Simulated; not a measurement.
# Charge state 0 of Si_O in CaO (Fm-3m)

How does the lattice of CaO (Fm-3m) respond to Si_O at charge 0, and which states lie at the filling edge? The model is a cell of 54 host atoms with 1 O taken out and 1 Si put in.

Main program and level: unnamed code; plane-wave PAW DFT, r2SCAN and PBEsol; relaxation and single points of a defect supercell.

Report form: the programs' logs are mostly left out.

**1. Starting point**

The cell holds 54 atoms: 27 Ca, 26 O and 1 Si. Cell: a = 10.173 Å, b = 10.173 Å, c = 10.173 Å, α = 60.0°, β = 60.0°, γ = 60.0°. It derives from CaO (space group Fm-3m). Nearest the centre at fractional (0.500, 0.500, 0.500): Si28 at 0.00 Å, Ca51 at 2.40 Å, Ca47 at 2.40 Å, Ca35 at 2.40 Å, Ca45 at 2.40 Å, Ca29 at 2.40 Å, Ca33 at 2.40 Å, O22 at 3.39 Å.

Coordinates:

```xyz
54
Lattice="0.0000 7.1931 7.1931 7.1931 0.0000 7.1931 7.1931 7.1931 0.0000" Properties=species:S:1:pos:R:3 pbc="T T T"
Ca    0.0000    0.0000    0.0000
O     2.3977    2.3977    2.3977
Ca    2.3977    2.3977    0.0000
O     4.7954    4.7954    2.3977
Ca    4.7954    4.7954    0.0000
O     7.1931    7.1931    2.3977
Ca    2.3977    0.0000    2.3977
O     4.7954    2.3977    4.7954
Ca    4.7954    2.3977    2.3977
O     7.1931    4.7954    4.7954
Ca    7.1931    4.7954    2.3977
O     9.5908    7.1931    4.7954
Ca    4.7954    0.0000    4.7954
O     7.1931    2.3977    7.1931
Ca    7.1931    2.3977    4.7954
O     9.5908    4.7954    7.1931
Ca    9.5908    4.7954    4.7954
O    11.9885    7.1931    7.1931
Ca    0.0000    2.3977    2.3977
O     2.3977    4.7954    4.7954
Ca    2.3977    4.7954    2.3977
O     4.7954    7.1931    4.7954
Ca    4.7954    7.1931    2.3977
O     7.1931    9.5908    4.7954
Ca    2.3977    2.3977    4.7954
O     4.7954    4.7954    7.1931
Ca    4.7954    4.7954    4.7954
Si    7.1931    7.1931    7.1931
Ca    7.1931    7.1931    4.7954
O     9.5908    9.5908    7.1931
Ca    4.7954    2.3977    7.1931
O     7.1931    4.7954    9.5908
Ca    7.1931    4.7954    7.1931
O     9.5908    7.1931    9.5908
Ca    9.5908    7.1931    7.1931
O    11.9885    9.5908    9.5908
Ca    0.0000    4.7954    4.7954
O     2.3977    7.1931    7.1931
Ca    2.3977    7.1931    4.7954
O     4.7954    9.5908    7.1931
Ca    4.7954    9.5908    4.7954
O     7.1931   11.9885    7.1931
Ca    2.3977    4.7954    7.1931
O     4.7954    7.1931    9.5908
Ca    4.7954    7.1931    7.1931
O     7.1931    9.5908    9.5908
Ca    7.1931    9.5908    7.1931
O     9.5908   11.9885    9.5908
Ca    4.7954    4.7954    9.5908
O     7.1931    7.1931   11.9885
Ca    7.1931    7.1931    9.5908
O     9.5908    9.5908   11.9885
Ca    9.5908    9.5908    9.5908
O    11.9885   11.9885   11.9885
```

Known beforehand: the electronic dielectric constant, 3.85, and the static one, 16.67, computed on the host (DFPT, PBEsol, on the r2SCAN cell), and a cell off the functional's own equilibrium shifts the ionic part.

The cell's shortest repeat is 10.2 Å.

Spin is on, and the cell's moment is fixed at 2 μB.

**2. Relaxing the atoms, r2SCAN**

Random displacements of about 0.05 Å break the site symmetry at the start, so that the relaxation can reach a distorted minimum if there is one. Forces are taken at one point at (¼, ¼, ¼). The moment is locked at 2 μB to get this spin state; other moments, where tried, are runs of their own.

Contents of q0_M2.relax/input.yaml:

```yaml
crystal:
  lattice:
    - [0.0, 2.39769239, 2.39769239]
    - [2.39769239, 0.0, 2.39769239]
    - [2.39769239, 2.39769239, 0.0]
  atoms:
    - { symbol: Ca, position: [0.0, 0.0, 0.0] }
    - { symbol: O, position: [0.5, 0.5, 0.5] }
  supercell: [3, 3, 3]
  defects: [{ substitution: { at: 27, symbol: Si } }]
basis:
  ecutwfc: 500
  xc_grid: 2
hamiltonian:
  xc: r2scan
  pseudopotentials: { kind: paw, paw: { folder: soft_1 } }
kpoints:
  mp_grid: { grid: [1, 1, 1], shift: [0.25, 0.25, 0.25] }
magnetization:
  spin_polarized: true
  initial_magnetization: 2
  spin_locking: { lock_magnetization: hard }
scf:
  occupations: { method: fixed }
  max_iter: 80
output:
  forces: true
  charged_corrections: { epsilon: 3.85, static_epsilon: 16.67 }
relax:
  f_tol: 0.02
  max_steps: 80
  random_displacement: { amplitude: 0.05, seed: 2116 }
checkpoint:
  write: "../q0_M2.relax.run"
  compress: false
  write_wavefunctions: true
  write_every: 100000
```

Run with:

```
$ dft run input.yaml --threads 4 --pin off --max-ram 15073MiB --backend cpu --events-out ev --progress --plain --runs-dir out
```

Elapsed: 6.3 min, on 4 threads of Arm Neoverse V2, shared host; peak memory 3.2 GiB.

Relaxation path:

```tsv
step	energy less that of the first step (eV)	largest force component (eV/Å)
1	0.0000	4.9531
2	-2.8135	0.7613
3	-3.1465	0.4388
4	-2.5137	1.1777
5	-3.2677	0.0925
6	-3.2404	0.1927
7	-3.2780	0.0291
8	-3.2793	0.0312
9	-3.2750	0.0918
10	-3.2800	0.0053
```

Relaxation steps 4, 6, 9 were tried and not accepted.

The atoms that moved most (Å, from the sites as typed, ahead of the random displacement, the mean shift of all atoms taken out):

```tsv
atom	dx	dy	dz	length
Ca35	0.220	0.018	0.018	0.222
Ca51	0.018	0.018	0.220	0.222
Ca45	-0.220	-0.018	-0.018	0.221
Ca33	-0.018	-0.220	-0.017	0.221
Ca29	-0.018	-0.018	-0.220	0.221
Ca47	0.017	0.219	0.018	0.221
O34	0.051	-0.004	0.051	0.072
O26	-0.050	-0.051	0.003	0.071
```

The largest force component ends at 0.0053 eV/Å, within the tolerance of 0.02 eV/Å. The energy fell by 3.28 eV, counted from the randomly displaced start.

Neighbours of Si28 at the end:

```tsv
atom	distance (Å)
Ca33	2.617
Ca47	2.618
Ca51	2.618
Ca29	2.618
Ca45	2.618
Ca35	2.618
O32	3.421
O16	3.421
O44	3.422
O40	3.422
O12	3.422
O24	3.422
O46	3.462
O10	3.462
O26	3.462
O30	3.462
```

**3. Single point**

Defect states can disperse in a cell of this size, so the energy is taken again at a 2×2×2 shifted mesh, on the relaxed structure. This run also reports how far each state near the gap is spread, and the spin density at the nuclei.

The sampling is now a 2×2×2 shifted mesh.

Contents of q0_M2.point/input.yaml:

```yaml
crystal:
  checkpoint: "../q0_M2.relax.run"
  host: checkpoint
basis:
  ecutwfc: 500
  xc_grid: 2
hamiltonian:
  xc: r2scan
  pseudopotentials: { kind: paw, paw: { folder: soft_1 } }
kpoints:
  mp_grid: { grid: [2, 2, 2], shift: [0.5, 0.5, 0.5] }
magnetization:
  spin_polarized: true
  initial_magnetization: 2
  spin_locking: { lock_magnetization: hard }
scf:
  occupations: { method: fermi_dirac, width: 0.01 }
  max_iter: 80
output:
  forces: true
  eigenvalues: true
  charged_corrections:
    epsilon: 3.85
    static_epsilon: 16.67
    defect_position: [0.5, 0.5, 0.5]
  eigenstates: { localisation: true }
  populations: true
  efg: {}
  band_densities: [{ bands: [v1, v1] }, { bands: [c1, c1] }]
  write_density: true
  write_potential: true
  volumetric_format: npy
checkpoint:
  read: "../q0_M2.relax.run"
  write: "../q0_M2.point.run"
  compress: false
  write_wavefunctions: false
  write_every: 100000
```

Run time: 3.8 min. Hardware: 4 threads; peak memory 5.3 GiB; 14 min of CPU time.

Under r2SCAN at a 2×2×2 shifted mesh the largest force component on this structure is 0.01 eV/Å.

States next to the filling edge at the first k-point, on the run's own zero (eigenstates.tsv). The participation number counts the atoms that a state is spread over, of 54; bands count from 0.

```tsv
spin	band	energy (eV)	occupation	participation	largest share on	share
down	208	7.170	1.00	21.9	O20	0.07
down	209	7.170	1.00	22.0	O4	0.08
down	210	7.298	1.00	24.1	O36	0.06
down	211	7.414	1.00	22.6	O8	0.06
down	212	7.414	1.00	22.6	O20	0.06
down	213	9.881	1.00	3.5	Si28	0.52
down	214	10.761	0.00	3.6	Si28	0.51
down	215	10.761	0.00	3.6	Si28	0.51
down	216	12.169	0.00	45.7	Ca35	0.03
down	217	12.169	0.00	45.7	Ca33	0.03
down	218	12.270	0.00	45.1	Ca29	0.03
up	210	7.285	1.00	23.2	O36	0.06
up	211	7.393	1.00	21.4	O8	0.07
up	212	7.393	1.00	21.4	O20	0.07
up	213	8.929	1.00	3.7	Si28	0.50
up	214	8.929	1.00	3.7	Si28	0.50
up	215	9.621	1.00	3.4	Si28	0.53
up	216	12.095	0.00	44.9	Ca33	0.03
up	217	12.095	0.00	44.9	Ca35	0.03
up	218	12.235	0.00	43.6	Si28	0.04
up	219	12.538	0.00	44.2	Ca35	0.03
up	220	12.539	0.00	44.2	Ca33	0.03
```

Under r2SCAN at the first k-point of a 2×2×2 shifted mesh, the highest filled state is spin down, spread over 3 of 54 atoms, and the lowest empty one, 0.88 eV above it, is spin down, spread over 4 of 54 atoms.

Löwdin populations of the atoms near the centre, and their excess over far atoms of the same element, which can also hold differences between inequivalent host sites (the log counts sites from 0):

```tsv
atom	distance from the centre (Å)	electrons	excess
Si28	0.01	5.461	-
Ca51	2.61	8.326	-0.007
Ca33	2.62	8.326	-0.007
Ca35	2.62	8.326	-0.007
Ca47	2.62	8.326	-0.007
Ca45	2.62	8.326	-0.007
Ca29	2.62	8.326	-0.007
O32	3.42	7.356	-0.013
```

The largest moments in the atoms' spheres: Si28 0.70, Ca47 0.03, Ca33 0.03, Ca29 0.03, Ca51 0.03, Ca45 0.03 μB.

Contact couplings A = (2/3) μ0 ge μB gN μN ρs / (2S h), for each element's most abundant magnetic isotope:

```tsv
atom	isotope	distance from the centre (Å)	contact spin density (e/Å³)	A (MHz)
Ca47	43Ca	2.62	0.559	-12.5
Ca33	43Ca	2.62	0.559	-12.5
Ca29	43Ca	2.62	0.553	-12.3
Ca51	43Ca	2.61	0.552	-12.3
Ca45	43Ca	2.62	0.549	-12.2
Ca35	43Ca	2.62	0.549	-12.2
O44	17O	3.42	0.129	-5.8
O32	17O	3.42	0.129	-5.8
O12	17O	3.42	0.129	-5.8
O16	17O	3.42	0.129	-5.8
```

Spin density in the ac plane at fractional y = 0.500, through the centre, with atoms of O and Si within 0.45 Å of it.

Ten even steps from '_' (-0.01 e/Å³) to '@' (0.18 e/Å³), each cell a mean:
```
__________________________________________________________
__________________________________________________________
______....________________________________________________
________..::..____________________________________________
__________--::____________________________________________
__________________________________________________________
____________________......________________________________
__________________..::--::..______________________________
________________..::==****==::____________________________
________________..::++%%@@##--..__________________________
__________________..==##%%**::____________________________
__________..________..--==::..........____________________
____________________________..--++++--::__________________
____________________________..++%%@@**--..________________
____________________________..==##%%**==::________________
______________________________::--====--..________________
________________________________..::::..__________________
__________________________________________________________
____________________________________________..::..________
____________________________________________..::::________
________________________________________________....______
__________________________________________________..______
__________________________________________________________
__________________________________________________________
```
Columns run along a (10.2 Å), rows up along c (10.2 Å). Atoms in or near the plane, at fractional coordinates: O at (0.17, 0.17), O at (0.16, 0.50), O at (0.16, 0.84), O at (0.50, 0.16), Si at (0.50, 0.50), O at (0.50, 0.84), O at (0.84, 0.16), O at (0.84, 0.50), O at (0.83, 0.83).

Valence density in the ac plane at fractional y = 0.500, through the centre, with atoms of O and Si within 0.45 Å of it. It is the smooth field of the valence electrons, not physical close to the nuclei.

Ten steps, logarithmic in the rise over the least value, from '0' (0.1 e/Å³) to '9' (7.1 e/Å³), each cell a mean:
```
01221000000122110000112110000
12455320001345531000134542000
13578752001368874200246875310
02589974100258997310137998520
01358985200136897420025798641
00125665210013565420002466531
00001233100000123210000123321
00000000000111110000000000110
01221000011222221000012210000
12454310012333332100134542100
13578641012333343210136886310
02589974112333223321136898631
01368985211233323331014799742
00135664210123433332001366642
00002333100012333321000123321
00000011000001122211000000110
01221000000111100000111110000
12454310001244321000134442000
02578752001357763100146875310
02479974101368996310136998520
01358985300147997420024799741
00125665310014676420002467642
00001333210001234320000123321
00000011000000011100000001110
```
Columns run along a (10.2 Å), rows up along c (10.2 Å). Atoms in or near the plane, at fractional coordinates: O at (0.17, 0.17), O at (0.16, 0.50), O at (0.16, 0.84), O at (0.50, 0.16), Si at (0.50, 0.50), O at (0.50, 0.84), O at (0.84, 0.16), O at (0.84, 0.50), O at (0.83, 0.83).

Electrostatic potential energy in the ac plane at fractional y = 0.500, through the centre, with atoms of O and Si within 0.45 Å of it. With pseudopotentials it is smooth inside the atoms' cores, unlike the true potential.

Ten even steps from '0' (-28 eV) to '9' (13 eV), each cell a mean:
```
99999999999999999999999999999
99988999999998899999999899999
99831489999961159999995237999
99820049999981005999995001799
99972028999996203999998400599
99998669999999877999999975799
99999999999999999999999999999
99999999999999999999999999999
99999999999988999999999999999
99989999999865689999999899999
99722599999721137999996237999
99820059999832632799996101699
99961028999972331589999500499
99998569999997422689999975799
99999999999999987889999999999
99999999999999999999999999999
99999999999999999999999999999
99999999999999999999999999999
99832589999973479999996237999
99930039999971016999995001799
99972017999994003999998400499
99998668999999645999999964799
99999999999999999999999999999
99999999999999999999999999999
```
Columns run along a (10.2 Å; values clipped at the 3rd and 97th percentile), rows up along c (10.2 Å). Atoms in or near the plane, at fractional coordinates: O at (0.17, 0.17), O at (0.16, 0.50), O at (0.16, 0.84), O at (0.50, 0.16), Si at (0.50, 0.50), O at (0.50, 0.84), O at (0.84, 0.16), O at (0.84, 0.50), O at (0.83, 0.83).

**4. Single point, PBEsol**

PBEsol on the same structure is run to see how far the result rests on the functional, though not on the errors that semilocal functionals share; the sampling changes too, to one point at (¼, ¼, ¼), so differences hold both changes.

The sampling is now one point at (¼, ¼, ¼).

Contents of q0_M2.pbesol/input.yaml:

```yaml
crystal:
  checkpoint: "../q0_M2.relax.run"
  host: checkpoint
basis:
  ecutwfc: 420
  xc_grid: 2
hamiltonian:
  xc: pbesol
  pseudopotentials: { kind: paw, paw: { folder: soft_1 }, xc_functional: pbe }
kpoints:
  mp_grid: { grid: [1, 1, 1], shift: [0.25, 0.25, 0.25] }
magnetization:
  spin_polarized: true
  initial_magnetization: 2
  spin_locking: { lock_magnetization: hard }
scf:
  occupations: { method: fermi_dirac, width: 0.01 }
  max_iter: 80
output:
  forces: true
  eigenvalues: true
  charged_corrections:
    epsilon: 3.85
    static_epsilon: 16.67
    defect_position: [0.5, 0.5, 0.5]
checkpoint:
  write: "../q0_M2.pbesol.run"
  compress: false
  write_wavefunctions: false
  write_every: 100000
```

Elapsed: 37 s, on 4 threads; peak memory 2.2 GiB.

Under PBEsol at one point at (¼, ¼, ¼) the largest force component on this structure is 0.03 eV/Å. Filled and empty levels lie 0.36 eV apart, against 0.87 eV under r2SCAN at the same k-points.

The largest moments in the atoms' spheres: Si28 0.67, O32 0.03, O44 0.03, O16 0.03, O12 0.03, O40 0.03 μB.

From the caveats of place-levels on the r2SCAN run of this state at a 2×2×2 shifted mesh, each cut to its opening words:

- charge 0 (2 μB): its alignment with the host at atomic sites is doubtful: the cell is too small to show whether the defect's potential has decayed: take a larger one
- charge 0 (2 μB): flagged: stability check not made

**5. Results**

```json
{
 "charge": "0",
 "total moment": "2.00 μB, locked in the input",
 "energy gained in the first finished relaxation of this state as set up": "3.28 eV, from the randomly displaced start",
 "largest displacement from the ideal sites (r2SCAN)": "0.22 Å",
 "neighbours of Si28 (r2SCAN)": "Ca 2.62, Ca 2.62, Ca 2.62, Ca 2.62, Ca 2.62, Ca 2.62 Å",
 "move of Si28 off its site": "0.00 Å",
 "highest filled state at the first k-point": "spin down, spread over 3 of 54 atoms",
 "lowest empty state at the first k-point": "0.88 eV above it, spin down, spread over 4 of 54 atoms",
 "largest contact hyperfine coupling": "-12.5 MHz (43Ca, Ca47)"
}
```

What this shows: At charge 0 the cell relaxes by 3.28 eV from its start (a figure that depends in part on that start) in its first finished relaxation; after the last one (r2SCAN) atoms stand up to 0.22 Å from the ideal sites; at the first k-point the highest filled state is spread over 3 of 54 atoms and the lowest empty one lies 0.88 eV above it. place-levels (r2SCAN) holds charge 0 at 2 μB (lowest) and 0 μB (0.77 eV over the lowest), and puts (0/−1) at 2.94 eV above the valence top, with a gap of 4.20 eV. The energy fell by 3.280 eV from the randomly displaced start; against the sites as typed, Ca35 ends farthest off, by 0.22 Å, once the mean shift is taken out. Keep in mind: r2SCAN makes the gap too small and tends to spread out bound carriers.

[Logs are printed without paths, hosts, clocks, repeated set-up lines and the standing remarks that a program may print on its own settings, such as how far it seeks lower states.]

[Hosts, paths, dates, database ids (printed as entryN), source tags and the programs' standing remarks are cut or masked in the printed files.]

[A defect's name tells the site on which it was built; relaxed atoms can leave that site.]

[For some hosts the program warned that the k-mesh of the response run may be too coarse for force constants and the static dielectric constant; such warnings are not shown here.]
